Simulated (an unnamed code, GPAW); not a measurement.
# Mn3ZnP (model structure): what the settings do to the optical spectrum

How far do the settings move the optical read-outs of Mn3ZnP (model structure)? The structure is a model built here, which may or may not match a known phase. It was built so: All N replaced by P in the Pm-3m structure of Mn3ZnN. The cell is first relaxed with the unnamed code.

Main program and level: GPAW 26.7.0; DFT, PBE, plane-wave PAW (GPAW data sets), scalar-relativistic, RPA, optical limit.

**1. Starting point**

The structure is cubic, space group Pm-3m (No. 221). The conventional cell has a = 4.109 Å, b = 4.109 Å, c = 4.109 Å, α = 90.00°, β = 90.00°, γ = 90.00°. Zn has 12 Mn at 2.91 Å nearest. Nearest to Mn lie 2 P at 2.05 Å and 8 Mn at 2.91 Å and 4 Zn at 2.91 Å. Nearest to P lie 6 Mn at 2.05 Å. All N replaced by P in the Pm-3m structure of Mn3ZnN. Farther neighbours are not listed.

**2. Relaxation**

The structure was built or cut out here, so it is relaxed before any spectrum is computed.

This step: DFT, PBE, plane-wave PAW, default files, scalar-relativistic, relaxation (unnamed code).

File input.yaml:

```yaml
crystal:
  lattice:
    - [4.10925377, 0.0, 0.0]
    - [0.0, 4.10925377, 0.0]
    - [0.0, 0.0, 4.10925377]
  atoms:
    - { symbol: Zn, position: [0.0, 0.0, 0.0] }
    - { symbol: Mn, position: [0.5, 0.5, 0.0], spin: 4.0 }
    - { symbol: Mn, position: [0.5, 0.0, 0.5], spin: 4.0 }
    - { symbol: Mn, position: [0.0, 0.5, 0.5], spin: 4.0 }
    - { symbol: P, position: [0.5, 0.5, 0.5] }
magnetization:
  spin_polarized: true
kpoints:
  mp_grid: { grid: [6, 6, 6] }
scf:
  occupations: { method: fermi_dirac, width: 0.05 }
hamiltonian:
  xc: pbe
output:
  forces: true
  stress: true
relax:
  f_tol: 0.02
  max_steps: 50
  cell: {}
```

Started as:

```
> dft run input.yaml --threads 1 --pin off --max-ram 4096MiB --backend cpu --events-out ev --progress --plain --runs-dir out
```

Numbers of over 12 decimals in the logs are rounded to 6 here.

What it wrote:

```text
Engine: dft, x86_64-unknown-linux-gnu
Pseudopotentials: kind: paw
Pseudopotential: Zn, paw, valence charge 12, recommended cutoff 420 eV (normal), Zn.paw
Pseudopotential: Mn, paw, valence charge 15, recommended cutoff 420 eV (normal), Mn.paw
Pseudopotential: P, paw, valence charge 5, recommended cutoff 420 eV (normal), P.paw
Functional definition: PBE
[...]
cell:  # Å, volume = 80.9224 Å³
    - [4.325366, 0, 0]
    - [0, 4.325366, 0]
    - [0, 0, 4.325366]
  atoms:
    - { symbol: Zn, position: [0, 0, 0] }
    - { symbol: Mn, position: [0.500000, 0.500000, 0] }
    - { symbol: Mn, position: [0.500000, 0, 0.5] }
    - { symbol: Mn, position: [0, 0.500000, 0.5] }
    - { symbol: P, position: [0.500000, 0.500000, 0.5] }
[key lines of the parts left out:]
SCF converged after 8 iterations
Magnetization: 9.1320 μB (35.5660 up, 26.4340 down)
Free energy (F): -15769.965169 eV
Fermi energy:    11.525702 eV
P = ⅓ Tr σ = 0.0102 GPa (0.102 kbar)
```

It took 57 s on 1 thread of Intel Xeon 6975P-C (Granite Rapids), shared host; peak memory 0.52 GiB.

Relaxation path:

| step | energy less that of the first step (eV) | largest force component (eV/Å) | pressure (GPa) | volume (Å³) |
| --- | --- | --- | --- | --- |
| 1 | 0.0000 | 0.0000 | 10.65 | 69.39 |
| 2 | -0.2506 | 0.0000 | 8.46 | 73.86 |
| 3 | -0.3620 | 0.0000 | -3.01 | 84.95 |
| 4 | -0.3965 | 0.0000 | -0.54 | 81.73 |
| 5 | -0.3981 | 0.0000 | -0.24 | 81.15 |
| 6 | -0.3986 | 0.0000 | 0.00 | 80.68 |
| 7* | -0.4056 | 0.0000 | 0.13 | 80.68 |
| 8 | -0.4056 | 0.0000 | 0.01 | 80.92 |
| 9* | -0.4057 | 0.0000 | 0.01 | 80.92 |

Relaxation steps marked * repeat the geometry before them on a plane-wave basis chosen anew for their cell, so energy and pressure can jump there.

Forces are held to the 48 operations that the run works with; a distortion that breaks them can't arise in this run.

| conventional cell, symmetrised | before | after | change |
| --- | --- | --- | --- |
| a (Å) | 4.109 | 4.325 | +5.3 % |
| b (Å) | 4.109 | 4.325 | +5.3 % |
| c (Å) | 4.109 | 4.325 | +5.3 % |
| volume (Å³/atom) | 13.88 | 16.18 | +16.6 % |

Final coordinates:

```cif
data_structure
_symmetry_space_group_name_H-M 'P 1'
_symmetry_Int_Tables_number 1
_cell_length_a 4.3254
_cell_length_b 4.3254
_cell_length_c 4.3254
_cell_angle_alpha 90.000
_cell_angle_beta 90.000
_cell_angle_gamma 90.000
_cell_volume 80.92
loop_
_atom_site_label
_atom_site_type_symbol
_atom_site_fract_x
_atom_site_fract_y
_atom_site_fract_z
_atom_site_occupancy
Zn1 Zn 0.00000 0.00000 0.00000 1
Mn2 Mn 0.50000 0.50000 0.00000 1
Mn3 Mn 0.50000 0.00000 0.50000 1
Mn4 Mn 0.00000 0.50000 0.50000 1
P5 P 0.50000 0.50000 0.50000 1
```

The relaxation ends with a pressure of 0.01 GPa.

**3. Ground state**

The self-consistent density comes first; it also tells whether there is a gap, which decides the occupations and the need for a Drude term.

This step: DFT, PBE, plane-wave PAW (GPAW data sets), scalar-relativistic, ground state (GPAW 26.7.0).

File gs.py:

```python
from ase import Atoms
from ase.dft.bandgap import bandgap
from gpaw import GPAW, PW, FermiDirac

atoms = Atoms(['Zn', 'Mn', 'Mn', 'Mn', 'P'],
              cell=[[4.325365690700, 0.000000000000, 0.000000000000],
                    [0.000000000000, 4.325365690700, 0.000000000000],
                    [0.000000000000, 0.000000000000, 4.325365690700]],
              scaled_positions=[[0.000000000000, 1.000000000000, 0.000000000000],
                                [0.500000000000, 0.500000000000, 0.000000000000],
                                [0.500000000000, 0.000000000000, 0.500000000000],
                                [1.000000000000, 0.500000000000, 0.500000000000],
                                [0.500000000000, 0.500000000000, 0.500000000000]],
              pbc=[True, True, True])
atoms.set_initial_magnetic_moments([0.0, 4.0, 4.0, 4.0, 0.0])
atoms.calc = GPAW(mode=PW(450), xc='PBE', kpts={'size': (5, 5, 5), 'gamma': True},
                  occupations=FermiDirac(0.05), maxiter=150, txt='gs.txt')
print('energy (eV)', atoms.get_potential_energy())
print('Fermi level (eV)', atoms.calc.get_fermi_level())
print('valence electrons', atoms.calc.get_number_of_electrons())
print('gap (eV)', bandgap(atoms.calc, output=None)[0])
print('direct gap (eV)', bandgap(atoms.calc, direct=True, output=None)[0])
print('moments', atoms.get_magnetic_moments().round(3).tolist())
atoms.calc.write('gs.gpw')
```

Started as:

```
> OMP_NUM_THREADS=1 python gs.py
```

What it wrote:

```text
__  _  _
 | _ |_)|_||  |
 |__||  | ||/\| - 26.7.0

Versions:
  Python: 3.12.14
  ASE:    3.29.0
  Numpy:  2.5.5
  Scipy:  1.18.1
  Libxc:  7.0.0

Input parameters:
  mode=PW(ecut=450.000000),
  kpts=MonkhorstPack(size=(5, 5, 5), gamma=True),
  maxiter=150,
  occupations=Occupations(name='fermi-dirac', width=0.05, fixmagmom=False),
  xc=XC(name='PBE')

Diagonalizing LCAO Hamiltonian
Converting LCAO to pw mode
[...]
|         38 |        10.072 |     0.000 |        10.266 |     0.000 |
|        ... |               |           |               |           |
|         48 |        20.347 |     0.000 |        20.667 |     0.000 |

No gap
No difference between direct/indirect transitions

--- standard output ---
energy (eV) -34.240277
Fermi level (eV) 6.652197
valence electrons 62.0
gap (eV) 0.0
direct gap (eV) 0.0
moments [-0.109, 3.04, 3.04, 3.04, -0.1]
[key lines of the parts left out:]
Converged in 12 steps
Free energy:     -34.253450
dipole moment: (-17.846158, -17.846158, -17.846158)  # |e|*Ang
```

This step gave:

| Quantity | Value |
| --- | --- |
| energy | -34.24 eV |
| Fermi energy | 6.652 eV |
| electrons | 62 |
| site moments | -0.109, 3.04, 3.04, 3.04, -0.1 μB |

There are states at the Fermi level within the smearing, so the occupations stay smeared and the carriers get a Drude term.

**4. Bands for the response**

At the fixed density, many empty bands are solved on the mesh of the response, since the spectrum sums over them.

This step: DFT, PBE, plane-wave PAW (GPAW data sets), scalar-relativistic, bands at fixed density (GPAW 26.7.0).

File nscf.py:

```python
from ase.dft.bandgap import bandgap
from gpaw import GPAW, FermiDirac

calc = GPAW('gs.gpw').fixed_density(kpts={'size': (8, 8, 8), 'gamma': True}, nbands=65, convergence={'bands': 59},
                                    occupations=FermiDirac(0.05), txt='nscf.txt')
print('gap (eV)', bandgap(calc, output=None)[0])
print('direct gap (eV)', bandgap(calc, direct=True, output=None)[0])
print('top band over the Fermi level (eV)', min(calc.get_eigenvalues(kpt=k)[58] for k in range(len(calc.get_ibz_k_points()))) - calc.get_fermi_level())
calc.write('full.gpw', mode='all')
```

Started as:

```
> OMP_NUM_THREADS=1 python nscf.py
```

What it wrote:

```text
Diagonalizing LCAO Hamiltonian
Converting LCAO to pw mode
convergence criteria:
- Maximum integral of absolute [eigenst]ate change: 4e-08 eV^2 / valence electron
maximum number of iterations: 150

SCF iterations
|iter     |      energy | eigst |  dens |  magmom |
|iter:   1||             | +2.28 |       |  +9.2378|
|iter:   2||             | +1.59 |       |  +9.2378|
|iter:   3||             | +0.77 |       |  +9.2378|
[...]
|iter:  11||             | -6.11 |       |  +9.2378|
|iter:  12||             | -6.94 |       |  +9.2378|
|iter:  13||             | -7.42c|       |  +9.2378|
SCF steps: 13
  __  _  _
 | _ |_)|_||  |
 |__||  | ||/\| - 26.7.0

Versions:
  Python: 3.12.14
  ASE:    3.29.0
  Numpy:  2.5.5
  Scipy:  1.18.1
  Libxc:  7.0.0

Input parameters:
  mode=PW(ecut=450.000000),
  convergence={'bands': 59},
  gpts=array([24, 24, 24]),
  kpts=MonkhorstPack(size=(8, 8, 8), gamma=True),
  maxiter=150,
  nbands=65,
  occupations=Occupations(name='fermi-dirac', width=0.05, fixmagmom=False),
  parallel={},
  xc=XC(name='PBE')

--- standard output ---
gap (eV) 0.0
direct gap (eV) 0.0
top band over the Fermi level (eV) 17.550096
```

**5. Dielectric function, RPA**

Transitions between filled and empty bands, summed over the zone, give the optical response, so mesh, band count and broadening shape it.

The induced potential is part of this response.

This step: DFT, PBE, plane-wave PAW (GPAW data sets), scalar-relativistic, RPA, optical limit (GPAW 26.7.0).

File df.py:

```python
from gpaw.response.df import DielectricFunction

df = DielectricFunction('full.gpw', frequencies={'type': 'nonlinear', 'domega0': 0.03, 'omega2': 8},
                        ecut=80,
                        eta=0.1,
                        nbands=59,
                        rate=0.2,
                        txt='df.txt')
for direction in ['x']:
    df.get_dielectric_function(xc='RPA', direction=direction, filename=f'df_{direction}.csv')
```

Started as:

```
> OMP_NUM_THREADS=1 python df.py
```

What it wrote:

```text
Using integrator: PointIntegrator
NonLinearFrequencyDescriptor(from 0.000 to 101.651 eV, 542 points)
Nonperiodic BCs:  [False False False]
Using integrator: PointIntegrator
NonLinearFrequencyDescriptor(from 0.000 to 101.651 eV, 542 points)
Nonperiodic BCs:  [False False False]
Using integrator: PointIntegrator

Calculating chi0 body with:
    Ground state adapter containing:
    Number of spins: 2
    Number of kpoints: 512
    Number of irreducible kpoints: 35
    Number of completely occupied states: 24
    Number of partially occupied states: 37

[...]
Integral kind: spectral function wings

Calculating drude chi0 with:
    Number of frequency points:542
    Plasma frequency decay rate: 0.2 eV

    Ground state adapter containing:
    Number of spins: 2
    Number of kpoints: 512
    Number of irreducible kpoints: 35
    Number of completely occupied states: 24
    Number of partially occupied states: 37

Symmetries of q_c:
    Direct symmetries (Uq -> q): 48
    Indirect symmetries (TUq -> q): 0
In total 48 allowed symmetries.

35 groups of equivalent kpoints. 93.1640625% reduction.

Integral kind: intraband
Plasma frequency:
[[3.12+0.j 0.  +0.j 0.  +0.j]
 [0.  +0.j 3.12+0.j 0.  +0.j]
 [0.  +0.j 0.  +0.j 3.12+0.j]]
```

Sum at mesh points, not converged in k. The Im ε, E ∥ x by photon energy; read off at these points:

| photon energy (eV) | Im ε, E ∥ x |
| --- | --- |
| 1.00 | 25.0 |
| 1.50 | 20.3 |
| 2.00 | 10.2 |
| 2.50 | 9.51 |
| 3.00 | 9.55 |
| 3.50 | 11.2 |
| 3.76 | 14.6 |
| 4.00 | 13.7 |
| 4.50 | 9.29 |
| 5.00 | 6.25 |
| 5.50 | 6.63 |
| 6.00 | 5.04 |
| 6.50 | 4.77 |
| 7.00 | 3.92 |
| 7.50 | 3.91 |
| 8.00 | 4.01 |
| 8.50 | 2.99 |
| 9.00 | 3.14 |
| 9.50 | 2.17 |
| 10.00 | 1.44 |
| 10.50 | 1.22 |
| 11.00 | 1.31 |
| 11.50 | 1.16 |
| 12.00 | 1.01 |
| 12.50 | 0.954 |
| 13.00 | 0.729 |
| 13.50 | 0.728 |
| 14.00 | 0.644 |
| 14.50 | 0.618 |
| 15.00 | 0.670 |
| 15.50 | 0.551 |
| 16.00 | 0.579 |
| 16.50 | 0.611 |
| 17.00 | 0.550 |

The Im ε, E ∥ x has a distinct peak at 3.76 eV. 

**6. Tetrahedron sum**

Another way to do the sum over the zone.

Edit df.py of step 5 so:

```diff
@@ -6,2 +6,3 @@
                         nbands=59,
+                        integrationmode='tetrahedron integration',
                         rate=0.2,
```

Started as:

```
> OMP_NUM_THREADS=1 python df.py
```

What it wrote:

```text
Using integrator: TetrahedronIntegrator
NonLinearFrequencyDescriptor(from 0.000 to 101.651 eV, 542 points)
Nonperiodic BCs:  [False False False]
Using integrator: TetrahedronIntegrator
NonLinearFrequencyDescriptor(from 0.000 to 101.651 eV, 542 points)
Nonperiodic BCs:  [False False False]
Using integrator: TetrahedronIntegrator

Calculating chi0 body with:
    Ground state adapter containing:
    Number of spins: 2
    Number of kpoints: 512
    Number of irreducible kpoints: 35
    Number of completely occupied states: 24
    Number of partially occupied states: 37

[...]
In total 48 allowed symmetries.

35 groups of equivalent kpoints. 93.1640625% reduction.

Calculating drude chi0 with:
    Number of frequency points:542
    Plasma frequency decay rate: 0.2 eV

    Ground state adapter containing:
    Number of spins: 2
    Number of kpoints: 512
    Number of irreducible kpoints: 35
    Number of completely occupied states: 24
    Number of partially occupied states: 37

Symmetries of q_c:
    Direct symmetries (Uq -> q): 48
    Indirect symmetries (TUq -> q): 0
In total 48 allowed symmetries.

35 groups of equivalent kpoints. 93.1640625% reduction.

Plasma frequency:
[[3.31+0.j 0.  +0.j 0.  +0.j]
 [0.  +0.j 3.31+0.j 0.  +0.j]
 [0.  +0.j 0.  +0.j 3.31+0.j]]
```

The tetrahedron sum gives smoother curves; where it departs from the point sum, at least one of the two isn't converged on this mesh.

The runs together. The Im ε by photon energy; read off at these points:

| photon energy (eV) | base run | tetrahedron sum |
| --- | --- | --- |
| 1.00 | 25.0 | 26.0 |
| 1.50 | 20.3 | 21.4 |
| 2.00 | 10.2 | 11.3 |
| 2.50 | 9.51 | 9.72 |
| 3.00 | 9.55 | 9.33 |
| 3.50 | 11.2 | 11.6 |
| 3.76 | 14.6 | 14.2 |
| 4.00 | 13.7 | 13.1 |
| 4.50 | 9.29 | 9.38 |
| 5.00 | 6.25 | 6.59 |
| 5.50 | 6.63 | 6.46 |
| 6.00 | 5.04 | 5.19 |
| 6.50 | 4.77 | 4.39 |
| 7.00 | 3.92 | 3.88 |
| 7.50 | 3.91 | 3.86 |
| 8.00 | 4.01 | 4.16 |
| 8.50 | 2.99 | 3.04 |
| 9.00 | 3.14 | 3.11 |
| 9.50 | 2.17 | 2.15 |
| 10.00 | 1.44 | 1.55 |
| 10.50 | 1.22 | 1.30 |
| 11.00 | 1.31 | 1.35 |
| 11.50 | 1.16 | 1.12 |
| 12.00 | 1.01 | 1.02 |
| 12.50 | 0.954 | 0.975 |
| 13.00 | 0.729 | 0.747 |
| 13.50 | 0.728 | 0.740 |
| 14.00 | 0.644 | 0.645 |
| 14.50 | 0.618 | 0.614 |
| 15.00 | 0.670 | 0.632 |
| 15.50 | 0.551 | 0.563 |
| 16.00 | 0.579 | 0.589 |
| 16.50 | 0.611 | 0.607 |
| 17.00 | 0.550 | 0.543 |

(Continued in part 2 of 2.)

[Machine, clock and banner lines and Python warnings are left out of the logs.]

[Logs are printed without paths, hosts, clocks, repeated set-up lines and the standing remarks that a program may print on its own settings, such as how far it seeks lower states.]

[Hosts, paths, dates, database ids (printed as entryN), source tags and the programs' standing remarks are cut or masked in the printed files.]
